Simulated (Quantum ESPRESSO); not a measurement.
# Nd L₃ ELNES/XANES of NdO (Fm-3m) from DFT, part 4 of 4

Aim: the near-edge shape at the Nd L₃ edge of NdO (Fm-3m), and what the core hole does to it.

Quantum ESPRESSO 7.5; X-ray absorption near-edge structure, plane-wave PAW LDA, one-electron final states by a Lanczos continued fraction.

So far. Step 11 (Spectrum with HCH, Nd atom 1): The time allowed ran out, so this step gives no result. Step 14 (Spectrum with XCH, Nd atom 1): The time allowed ran out, so this step gives no result.

### 16. Supercell with XCH, Nd atom 1

Level of this step: plane-wave PAW DFT, LDA, scalar-relativistic, self-consistent field (Quantum ESPRESSO).

A test of how far the result depends on this setting.

Changed against the first core-hole run: cutoff (Ry) to 35 and density cutoff (Ry) to 250.

scf.in

```
&control
   calculation='scf', prefix='x', pseudo_dir='../pp', outdir='tmp', tprnfor=.true.
/
&system
   ibrav=0, nat=12, ntyp=3, nbnd=64
   ecutwfc=35, ecutrho=250
   occupations='smearing', smearing='mv', degauss=0.015
/
&electrons
   conv_thr=1.2e-07, electron_maxstep=120
   mixing_beta=0.5
/
ATOMIC_SPECIES
Nd0 1.0 Nd.lda-spdn-kjpaw-2pch.UPF
Nd 1.0 Nd.lda-spdn-kjpaw.UPF
O 1.0 O.lda-n-kjpaw.UPF
CELL_PARAMETERS angstrom
  2.52581700 5.05163400 2.52581700
  5.05163400 -2.52581700 -2.52581700
  -2.52581700 5.05163400 -2.52581700
ATOMIC_POSITIONS crystal
Nd0  0.00000000 0.00000000 0.00000000
Nd   0.50000000 0.33333333 0.16666667
Nd   0.00000000 0.66666667 0.33333333
Nd   0.00000000 0.33333333 0.66666667
Nd   0.50000000 0.66666667 0.83333333
Nd   0.50000000 0.00000000 0.50000000
O    0.75000000 0.00000000 0.75000000
O    0.25000000 0.33333333 0.91666667
O    0.75000000 0.66666667 0.08333333
O    0.75000000 0.33333333 0.41666667
O    0.25000000 0.66666667 0.58333333
O    0.25000000 0.00000000 0.25000000
K_POINTS automatic
5 5 5 0 0 0
```

On the command line:

```console
$ OMP_NUM_THREADS=1 mpirun --oversubscribe --bind-to none -np 4 pw.x -nk 4 -in scf.in > scf.out
```

The program printed:

```text
     [... banner and references ...]
[banner, memory and clock lines left out]
using ibrav=0 with symmetry is DISCOURAGED, use correct ibrav instead

     G-vector sticks info

     bravais-lattice index     =            0
     lattice parameter (alat)  =      11.6917  a.u.
     unit-cell volume          =    1304.9188 (a.u.)^3
     number of atoms/cell      =           12
     number of atomic types    =            3
[...]
atom    1 type  1   force =     0.00000000    0.00000000    0.00000000
     atom    2 type  2   force =    -0.00673621    0.00000000    0.00673621
     atom    3 type  2   force =     0.00008060   -0.00000000   -0.00008060
[...]
atom   11 type  3   force =     0.00056550    0.00009846    0.00469522
     atom   12 type  3   force =    -0.00062369    0.00422840   -0.00062369

     Total force =     0.017560     Total SCF correction =     0.000063

     XML data file, charge density, pseudopotentials, collected wavefunctions
[key lines of the parts left out:]
!    total energy              =   -3157.49395836 Ry
the Fermi energy is    14.8327 ev
convergence has been achieved in  13 iterations
```

Run time: 90 s. Hardware: 4 MPI ranks of Arm Neoverse V2, shared host; peak memory 0.23 GiB.

### 17. Spectrum with XCH, Nd atom 1

Changed against the first core-hole run: cutoff (Ry) to 35 and density cutoff (Ry) to 250.

xspectra.in

```
&input_xspectra
   calculation='xanes_dipole', edge='L3'
   prefix='x', outdir='tmp', xiabs=1, xe0=14.8327
   xonly_plot=.false., x_save_file='xanes.sav'
   xniter=3000, xcheck_conv=20, xerror=0.005
   xcoordcrys=.false., xepsilon(1)=1, xepsilon(2)=0, xepsilon(3)=0
/
&plot
   xnepoint=501, xemin=-10, xemax=70, terminator=.true., cut_occ_states=.true.
   xgamma=0.4
/
&pseudos
   filecore='../Nd.wfc'
/
&cut_occ
   cut_desmooth=0.1, cut_stepl=0.05, cut_stepu=0.05, cut_ierror=1e-5
/
4 5 5 0 0 0
```

On the command line:

```console
$ OMP_NUM_THREADS=1 mpirun --oversubscribe --bind-to none -np 4 xspectra.x -nk 4 -in xspectra.in > xspectra.out
```

The program printed:

```text
     [... banner and references ...]
Reading input_file

     calculation: xanes_dipole

     xepsilon  [cartesian coordinates]:   1.000000   0.000000   0.000000

     xonly_plot: FALSE
        => complete calculation: Lanczos + spectrum plot

     filecore (core-wavefunction file): ../Nd.wfc

     main plot parameters:
        cut_occ_states: TRUE
        gamma_mode:  constant
        -> using xgamma [eV]:  0.40
        xemin [eV]: -10.00
        xemax [eV]:  70.00
        xnepoint:  501
        xe0 [eV]:  14.832700 (energy zero read in input file)

[...]
|-------------------------------------------------------------
        |   Norm of the initial Lanczos vector: 0.68299385E-02
[...]
!   => CONVERGED at iter    500 with error=  0.00413788
        |-------------------------------------------------------------
     [... 37 further k-points ...]
        ! k-point #    15:  ( 0.1633,  0.4899, -1.1431),  0.0200,   1
        |-------------------------------------------------------------
        |   Norm of the initial Lanczos vector: 0.68302703E-02
[...]
|   Estimated error at iter    260:   0.03541187
        |   Estimated error at iter    280:   0.04160205
```

Run time: 3.5 min. Hardware: 4 MPI ranks; peak memory 0.05 GiB.

The run was cut off at its time limit.

The time allowed ran out, so this step gives no result.

### 18. What the core hole does

Both curves are counted from their own zero, so only the shift of weight within the empty states shows.

| E (eV) | no hole | XCH |
| --- | --- | --- |
| -2.0 | 0.31 | 0.43 |
| -1.0 | 0.45 | 0.65 |
| 0.0 | 0.67 | 1.01 |
| 1.0 | 0.95 | 1.44 |
| 2.0 | 1.25 | 1.86 |
| 3.0 | 1.54 | 2.04 |
| 4.0 | 1.74 | 1.83 |
| 5.0 | 1.74 | 1.51 |
| 6.0 | 1.60 | 1.21 |
| 7.0 | 1.34 | 0.96 |
| 8.0 | 1.06 | 0.80 |
| 9.0 | 0.87 | 0.72 |
| 10.0 | 0.79 | 0.69 |
| 11.0 | 0.76 | 0.69 |
| 12.0 | 0.76 | 0.70 |
| 13.0 | 0.72 | 0.67 |
| 14.0 | 0.68 | 0.64 |
| 15.0 | 0.68 | 0.65 |
| 16.0 | 0.72 | 0.69 |
| 17.0 | 0.72 | 0.69 |
| 18.0 | 0.70 | 0.67 |
| 19.0 | 0.68 | 0.67 |
| 20.0 | 0.70 | 0.67 |
| 21.0 | 0.72 | 0.68 |
| 22.0 | 0.70 | 0.68 |
| 23.0 | 0.67 | 0.67 |
| 24.0 | 0.64 | 0.66 |
| 25.0 | 0.65 | 0.66 |
| 26.0 | 0.68 | 0.68 |
| 27.0 | 0.70 | 0.73 |
| 28.0 | 0.74 | 0.82 |
| 29.0 | 0.81 | 0.91 |
| 30.0 | 0.90 | 0.95 |
| 31.0 | 0.96 | 0.94 |
| 32.0 | 0.97 | 0.92 |

With each curve scaled to its own mean, the area from −2 to 6 eV with the hole is 11.2 against 9.3, and the centre of weight from −1 to 20 eV moves by -0.7 eV: the hole pulls the absorber's empty states down.

### 19. Runs not followed above

These runs aren't followed: redraws of a spectrum that repeat one shown, runs with a planted fault or a state judged unsound, or a program's part that gave no sound spectrum.

| program | step | status | elapsed |
| --- | --- | --- | --- |
| Quantum ESPRESSO | no core hole, redrawn | converged | 18 s |
| Quantum ESPRESSO | spectrum with XCH, redrawn | converged | 11 s |

### 20. What came out

```yaml
absorber_and_edge: Nd L₃, atom 1 of the ground-state input (counted from 1)
surroundings: 6 O at 2.53 Å (octahedral, site symmetry m-3m)
highest_intensity_below_24_ev: 3.0 eV above the zero, height 2.05
```

What this shows: The Nd L₃ edge of atom 1, with 6 O at 2.53 Å (octahedral, site symmetry m-3m), has its highest intensity of the first 24 eV at 3.0 eV above the zero, 2.0 times the mean level of the first 20 eV (Lorentzian half width 1.82 eV (not a setting of the program: the run's 0.4 eV curve was folded afterwards with a further Lorentzian)). With each curve scaled to its own mean, the area from −2 to 6 eV with the hole is 11.2 against 9.3, and the centre of weight from −1 to 20 eV moves by -0.7 eV: the hole pulls the absorber's empty states down. Only the L₃ part is meant: spin–orbit coupling of the core level isn't computed and the L₂ copy isn't added. The run has no spin polarisation, although Nd can carry a moment. Lanthanide 4f electrons are frozen in the core. The unit cell's mesh shows no gap over 0.35 eV. That is right for a metallic compound; for a small-gap or correlated insulator it would be the fault of the functional or of the assumed magnetic order, and the hole would be screened too well. The holes are only 6.2 Å apart, so the shape is probably not converged with cell size; no larger cell was run here. The structure is a computed Materials Project entry and may be a hypothetical form.

[Banner, clock and machine lines of the logs are left out without a mark of their own.]

[Logs are printed without paths, hosts, clocks, repeated set-up lines and the standing remarks that a program may print on its own settings, such as how far it seeks lower states.]

[Hosts, paths, dates, database ids (printed as entryN), source tags and the programs' standing remarks are cut or masked in the printed files.]

[Lists of maxima count a maximum above −3 eV only where it reaches 4 % of the highest in the window and stands out from its surroundings by 2 % of it (1.5 % where it reaches 55 %); shoulders and weaker maxima are passed over, and of the rest the first, up to two pre-edge ones and the few strongest are named.]
